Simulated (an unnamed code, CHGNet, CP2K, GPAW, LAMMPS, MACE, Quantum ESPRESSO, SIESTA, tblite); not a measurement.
# Quantum ESPRESSO on free surface of ionic liquid ethylammonium methanesulfonate at 400 K (95 atoms): settings compared

How far do other settings of Quantum ESPRESSO move the forces in free surface of ionic liquid ethylammonium methanesulfonate at 400 K (95 atoms)? One run of the same program serves as the yardstick.

Program: Quantum ESPRESSO 7.5. Level of theory: the method is named at each step. Results are calculated unless marked as measured.

### 1. The structure

The cell holds 95 atoms: 15 C, 5 N, 55 H, 5 S and 15 O. Its edges and angles: a = 8.964 Å, b = 8.964 Å, c = 21.783 Å, α = 90.0°, β = 90.0°, γ = 90.0°. 5 ethylammonium, 5 methanesulfonate placed at random, at 1.24 g/cm³, as a film with 10 Å of vacuum; overlaps pushed apart, then 10 ps at 440 K with MMFF94 bonds, angles, torsions, charges and radii (Halgren, J. Comput. Chem. 17, 490 (1996)) in harmonic and 12-6 forms; charges of ions scaled by 0.8. Snapshot after 30 ps at 400 K and fixed volume. Vacuum lies along c.

The yardstick, on the same geometry:

```
method                                           : Kohn-Sham DFT, PBE, SSSP efficiency 1.3.0 pseudopotentials, plane waves (Quantum ESPRESSO 7.5); sssp-pbe-1.3.0-efficiency, cutoffs 60/480 Ry, Γ point
r.m.s. force component                           : 1.21 eV/Å
longest force                                    : 6.85 eV/Å
gap (highest filled to lowest empty level) : 4.425 eV
time                                             : 4.5 min on 4 MPI ranks of Arm Neoverse V2, shared host
CPU time                                         : 18 min
```

### 2. PBE+D3(BJ), sssp-1.3.0-efficiency, 60/480 Ry

Method: Kohn-Sham DFT, PBE+D3(BJ), SSSP efficiency 1.3.0 pseudopotentials, plane waves.

pw.in

```
&control
  calculation = 'scf'
  pseudo_dir = './pseudo'
  outdir = './tmp'
  disk_io = 'none'
  tprnfor = .true.
/
&system
  ibrav = 0
  nat = 95
  ntyp = 5
  ecutwfc = 60
  ecutrho = 480
  nosym = .true.
  occupations = 'smearing'
  smearing = 'fd'
  degauss = 0.003675
  vdw_corr = 'dft-d3'
  dftd3_version = 4
  dftd3_threebody = .false.
/
&electrons
  conv_thr = 4.8e-07
  electron_maxstep = 100
  mixing_beta = 0.4
  mixing_mode = 'local-TF'
  diagonalization = 'david'
/
ATOMIC_SPECIES
C 12.011 C.upf
N 14.007 N.upf
H 1.008 H.upf
S 32.060 S.upf
O 15.999 O.upf
CELL_PARAMETERS angstrom
8.96413 0.00000 0.00000
0.00000 8.96413 0.00000
0.00000 0.00000 21.78341
ATOMIC_POSITIONS crystal
C 0.93529 0.00427 0.88490
C 0.81493 0.98161 0.93389
N 0.86473 0.04589 0.99337
H 0.03021 0.94622 0.90124
H 0.89445 0.95273 0.84392
H 0.96616 0.12735 0.88111
H 0.79217 0.86674 0.94762
H 0.70470 0.02968 0.92400
H 0.97595 0.03089 0.00227
H 0.80554 0.00600 0.02985
H 0.84743 0.15763 0.99064
C 0.47130 0.49071 0.00643
C 0.41700 0.34520 0.03515
N 0.26881 0.36127 0.05993
H 0.56929 0.46825 0.97821
H 0.37794 0.52866 0.97912
H 0.49149 0.57322 0.04616
H 0.48199 0.32413 0.07633
H 0.42149 0.25780 0.99682
H 0.19796 0.42852 0.03293
H 0.26141 0.41262 0.10303
H 0.20817 0.26458 0.06172
C 0.61729 0.32992 0.39732
C 0.63535 0.27110 0.33352
N 0.55001 0.37198 0.29062
H 0.65491 0.44269 0.39919
H 0.50301 0.33024 0.41799
H 0.68667 0.25864 0.42423
H 0.60544 0.16208 0.33404
H 0.75625 0.28281 0.32018
H 0.43433 0.35141 0.29473
H 0.56998 0.35651 0.24271
H 0.56985 0.48405 0.30367
C 0.68430 0.73945 0.11522
C 0.58924 0.67574 0.16608
N 0.49995 0.80838 0.19313
H 0.77880 0.80804 0.12706
H 0.74339 0.65444 0.09392
H 0.62509 0.79460 0.07784
H 0.65622 0.63834 0.20640
H 0.51186 0.59064 0.15057
H 0.44106 0.77922 0.23521
H 0.42835 0.85520 0.16078
H 0.58191 0.88641 0.20752
C 0.21746 0.01172 0.31638
C 0.14117 0.05745 0.25313
N 0.06626 0.92477 0.23087
H 0.29559 0.92194 0.30660
H 0.27345 0.09461 0.34049
H 0.13026 0.96701 0.34705
H 0.21781 0.09614 0.22387
H 0.05210 0.14493 0.25905
H 0.01861 0.95774 0.18996
H 0.97221 0.90392 0.25580
H 0.12907 0.82339 0.22584
C 0.15930 0.78654 0.02824
[... 35 atom lines left out ...]
O 0.53215 0.84170 0.34040
H 0.71617 0.79088 0.44991
H 0.88112 0.80614 0.40655
H 0.75232 0.95321 0.41334
K_POINTS gamma
```

Launch:

```bash
> OMP_NUM_THREADS=1 mpirun -np 4 pw.x -in pw.in > output.txt
```

The program printed:

```text
Program PWSCF
     gamma-point specific algorithms are used
     one sub-group per band group will be used
     scalapack distributed-memory algorithm (size of sub-group:  2*  2 procs)
     Parallelization info
     sticks:   dense  smooth     PW     G-vecs:    dense   smooth      PW
     Min        2739    1367    340               524392   185401   23156
     Max        2742    1370    344               524402   185408   23169
     Sum       10961    5473   1369              2097583   741619   92645
     bravais-lattice index     =            0
     lattice parameter (alat)  =      16.9398  a.u.
     unit-cell volume          =   11812.4167 (a.u.)^3
     number of atoms/cell      =           95
     number of atomic types    =            5
     number of electrons       =       260.00
     number of Kohn-Sham states=          156
     kinetic-energy cutoff     =      60.0000  Ry
     charge density cutoff     =     480.0000  Ry
     scf convergence threshold =      4.8E-07
     mixing beta               =       0.4000
     number of iterations used =            8  local-TF  mixing
     Exchange-correlation= SLA  PW   PBX  PBC
                           (   1   4   3   4   0   0   0)
     crystal axes: (cart. coord. in units of alat)
               a(1) = (   1.000000   0.000000   0.000000 )
               a(2) = (   0.000000   1.000000   0.000000 )
               a(3) = (   0.000000   0.000000   2.430064 )
     reciprocal axes: (cart. coord. in units 2 pi/alat)
               b(1) = (  1.000000  0.000000  0.000000 )
               b(2) = (  0.000000  1.000000  0.000000 )
               b(3) = (  0.000000  0.000000  0.411512 )
     PseudoPot. # 1 for C :
     Pseudo is Projector augmented-wave + core cor, Zval =  4.0
     PseudoPot. # 2 for N :
     Pseudo is Ultrasoft + core correction, Zval =  5.0
     PseudoPot. # 3 for H :
     Pseudo is Ultrasoft, Zval =  1.0
     PseudoPot. # 4 for S :
     Pseudo is Ultrasoft + core correction, Zval =  6.0
     PseudoPot. # 5 for O :
     Pseudo is Projector augmented-wave + core cor, Zval =  6.0
     atomic species   valence    mass     pseudopotential
     C                 4.00    12.01100     C ( 1.00)
     N                 5.00    14.00700     N ( 1.00)
     H                 1.00     1.00800     H ( 1.00)
     S                 6.00    32.06000     S ( 1.00)
     O                 6.00    15.99900     O ( 1.00)
     No symmetry found
   Cartesian axes
     --------------------------------------------
     DFT-D3 Dispersion Correction (no 3-body):
     --------------------------------------------
       Reference C6 values for interpolation:
         atom   Coordination number   C6
         H          0.912             6.05
         H          0.000            15.18
         C          0.000            98.23
         C          0.987            86.49
         C          1.998            58.72
         C          2.999            51.56
[...]
S          0.000           268.01
         S          0.995           261.99
         S          1.990           251.62
       Values used:
         atom   Coordination number  R0_AB[au]  C6      C8
         C          4.010            2.750     36.63   1059.49
         C          4.012            2.750     36.63   1059.39
         N          4.054            2.478     31.16    687.49
         H          1.005            2.062      6.18     74.66
         H          1.003            2.062      6.18     74.69
         H          0.988            2.062      6.19     74.85
[...]
H          1.006            2.062      6.18     74.65
         H          1.017            2.062      6.17     74.55
         H          1.012            2.062      6.17     74.59
         Molecular C6 ( Ry / a.u.^6 ) =    166649.85
     number of k points=     1  Fermi-Dirac smearing, width (Ry)=  0.0037
                       cart. coord. in units 2pi/alat
        k(    1) = (   0.0000000   0.0000000   0.0000000), wk =   2.0000000
     Dense  grid:  1048792 G-vectors     FFT dimensions: ( 120, 120, 288)
     Smooth grid:   370810 G-vectors     FFT dimensions: (  90,  90, 216)
     Initial potential from superposition of free atoms
     starting charge     259.9986, renormalised to     260.0000
     negative rho (up, down):  2.171E-04 0.000E+00
     Starting wfcs are  215 randomized atomic wfcs
     Self-consistent Calculation
     iteration #  1     ecut=    60.00 Ry     beta= 0.40
     negative rho (up, down):  8.252E-08 0.000E+00
     total energy              =   -1189.21399537 Ry
     estimated scf accuracy    <      12.92673391 Ry
     iteration #  2     ecut=    60.00 Ry     beta= 0.40
     total energy              =   -1187.93977469 Ry
     estimated scf accuracy    <       4.70210567 Ry
     iteration #  3     ecut=    60.00 Ry     beta= 0.40
     total energy              =   -1188.56562407 Ry
     estimated scf accuracy    <       0.59442065 Ry
     iteration #  4     ecut=    60.00 Ry     beta= 0.40
     total energy              =   -1188.55675694 Ry
     estimated scf accuracy    <       0.18599527 Ry
     iteration #  5     ecut=    60.00 Ry     beta= 0.40
     total energy              =   -1188.56304504 Ry
     estimated scf accuracy    <       0.06895190 Ry
     iteration #  6     ecut=    60.00 Ry     beta= 0.40
     negative rho (up, down):  2.153E-06 0.000E+00
     total energy              =   -1188.56162591 Ry
     estimated scf accuracy    <       0.04025245 Ry
[...]
negative rho (up, down):  7.258E-03 0.000E+00
[...]
negative rho (up, down):  2.401E-02 0.000E+00
[...]
negative rho (up, down):  9.468E-03 0.000E+00
[...]
c_bands:  1 eigenvalues not converged
[...]
total energy              =   -1188.55456444 Ry
[...]
iteration # 24     ecut=    60.00 Ry     beta= 0.40
[...]
total energy              =   -1188.55456466 Ry
     estimated scf accuracy    <       0.00000135 Ry
     iteration # 25     ecut=    60.00 Ry     beta= 0.40
     negative rho (up, down):  6.541E-04 0.000E+00
     total energy              =   -1188.55456523 Ry
     estimated scf accuracy    <       0.00000076 Ry
     iteration # 26     ecut=    60.00 Ry     beta= 0.40
     negative rho (up, down):  7.805E-04 0.000E+00
     End of self-consistent calculation
          k = 0.0000 0.0000 0.0000 ( 46323 PWs)   bands (ev):
   -25.7511 -25.6356 -25.1848 -25.1385 -24.7088 -22.4035 -22.2484 -22.1431
   -21.8109 -21.6357 -21.5816 -21.5519 -21.4034 -21.3144 -21.2709 -21.1663
   -21.0483 -20.9645 -20.8564 -20.4726 -16.2245 -15.9193 -15.9021 -15.7252
   -15.4392 -15.0789 -15.0749 -14.9682 -14.8495 -14.7565 -13.2547 -12.9205
   -12.8308 -12.5674 -12.4547 -11.7718 -11.6381 -11.4926 -11.1707 -11.0399
   -10.9962 -10.8657 -10.6680 -10.6036 -10.5751 -10.3514 -10.2670 -10.1585
[...]
-2.7716  -2.5948   1.8306   2.0947   2.4600   2.9079   3.0937   3.3137
     3.3852   3.5090   3.5853   3.6283   3.6953   3.7220   3.7487   3.7744
     3.9040   3.9309   3.9724   4.0946   4.0972   4.1301   4.2233   4.2470
     4.2846   4.3386   4.4763   4.5629
     the Fermi energy is    -0.8084 ev
!    total energy              =   -1188.55456512 Ry
     estimated scf accuracy    <       0.00000026 Ry
     smearing contrib. (-TS)   =      -0.00000000 Ry
     internal energy E=F+TS    =   -1188.55456512 Ry
     The total energy is F=E-TS. E is the sum of the following terms:
     one-electron contribution =   -5793.99744715 Ry
     hartree contribution      =    2965.68835355 Ry
     xc contribution           =    -292.81327387 Ry
     ewald contribution        =    2168.14003063 Ry
     DFT-D3 Dispersion         =      -0.34465556 Ry
     one-center paw contrib.   =    -235.22757272 Ry
     convergence has been achieved in  26 iterations
     negative rho (up, down):  7.805E-04 0.000E+00
     Forces acting on atoms (cartesian axes, Ry/au):
     atom    1 type  1   force =    -0.04152334    0.05861988    0.04444220
     atom    2 type  1   force =    -0.00697726   -0.01102340    0.02610133
     atom    3 type  2   force =    -0.02515465   -0.00718970   -0.01314552
     atom    4 type  3   force =     0.04989850   -0.02694584    0.00564980
     atom    5 type  3   force =     0.00008814   -0.00082190   -0.03954581
     atom    6 type  3   force =    -0.01959534   -0.04775156   -0.00919731
[...]
atom   93 type  3   force =    -0.02118514   -0.03592705    0.01097367
     atom   94 type  3   force =     0.05435103   -0.01401522    0.00131351
     atom   95 type  3   force =     0.00614587    0.00259266   -0.01500323
     Total force =     0.793612     Total SCF correction =     0.000978
     Message from routine punch:
     Nothing written, as per user request (disk_io='none')
```

Elapsed: 4.3 min, on 4 MPI ranks of Arm Neoverse V2, shared host; peak memory 4.3 GiB.

Banners, paths, timers and routine set-up lines are dropped from the logs unmarked, and long logs keep their key lines alone; longer cuts are marked.

Compared with the plane-wave run:

```
r.m.s. force component                           : 1.209 eV/Å
r.m.s. difference of force components            : 10.55 meV/Å
longest difference of force vectors              : 63.19 meV/Å
force difference over r.m.s. force               : 0.8723 %
slope of forces against the reference's          : 0.999
correlation of force components                  : 1
gap (highest filled to lowest empty level) : 4.425 eV
gap difference                                   : 0 eV
```

Length of the force difference by element (eV/Å):

| element | atoms | mean | most |
| --- | --- | --- | --- |
| C | 15 | 0.021 | 0.028 |
| H | 55 | 0.010 | 0.018 |
| N | 5 | 0.019 | 0.028 |
| O | 15 | 0.016 | 0.021 |
| S | 5 | 0.047 | 0.063 |

Levels nearest the highest filled one (eV from it): -1.16, -1.14, -1.08, -1.07, -1.02, -1.00, -0.91, -0.80, -0.79, -0.19, -0.18, 0.00, 4.43, 4.69, 5.05, 5.50, 5.69, 5.91, 5.98, 6.10, 6.18, 6.22, 6.29, 6.32.

A closer look about C46, picked at random: 11 atoms, nearest first, numbered in the order of the input, with positions taken from that point.

| atom | x | y | z | distance (Å) | bonds | Fx | Fy | Fz (eV/Å) |
| --- | --- | --- | --- | --- | --- | --- | --- | --- |
| C46 | 0.00 | 0.00 | 0.00 | 0.00 | 4 | -1.84 | -0.29 | 5.26 |
| H51 | 0.69 | 0.35 | -0.64 | 1.00 | 1 | 2.69 | 1.15 | -2.81 |
| H52 | -0.80 | 0.78 | 0.13 | 1.13 | 1 | 0.70 | -0.62 | -0.05 |
| N47 | -0.67 | -1.19 | -0.48 | 1.45 | 4 | -0.57 | -0.70 | -1.24 |
| C45 | 0.68 | -0.41 | 1.38 | 1.59 | 4 | -1.90 | -1.22 | -1.86 |
| H53 | -1.10 | -0.89 | -1.38 | 1.97 | 1 | 0.08 | -0.60 | -0.73 |
| H54 | -1.51 | -1.38 | 0.06 | 2.05 | 1 | -0.49 | -0.37 | 0.82 |
| H48 | 1.38 | -1.21 | 1.16 | 2.18 | 1 | 0.22 | -0.18 | 0.16 |
| H55 | -0.11 | -2.10 | -0.59 | 2.18 | 1 | -0.34 | 1.16 | 0.25 |
| H50 | -0.10 | -0.81 | 2.05 | 2.20 | 1 | 0.09 | 0.00 | -0.08 |
| H49 | 1.19 | 0.33 | 1.90 | 2.27 | 1 | 0.95 | 1.77 | 0.69 |

Forces lie 0.87 % from the reference's, at 0.96 times its CPU time.

### 3. What came out

* force difference from the reference: QE PBE+D3(BJ), sssp-1.3.0-efficiency, 60/480 Ry, 0.87 %
* its CPU time: 17 min

In words: In the reference's own program, potentials and cutoffs, a change of model alone moves forces by 0.87 % (QE PBE+D3(BJ), sssp-1.3.0-efficiency, 60/480 Ry). The network of contacts between molecules at the start is that of the classical potential that made the cell, and needn't be the one that DFT or experiment would give. The reference's PBE has no dispersion term, which matters for the binding between molecules or layers. The electronic-structure runs sample only Γ, in a cell whose shortest periodic width is 9 Å.

[Also dropped from logs without a mark: logging warnings of Python, and SIESTA's first energy breakdown and zero terms.]

[Logs are printed without paths, hosts, clocks, repeated set-up lines and the standing remarks that a program may print on its own settings, such as how far it seeks lower states.]

[Hosts, paths, dates, database ids (printed as entryN), source tags and the programs' standing remarks are cut or masked in the printed files.]

[The MMFF94 radii named for the starting cell were scaled by 0.96; in molecules described by MMFF94, hydrogen bound to N, O or S took a small fixed 12-6 site in their place.]
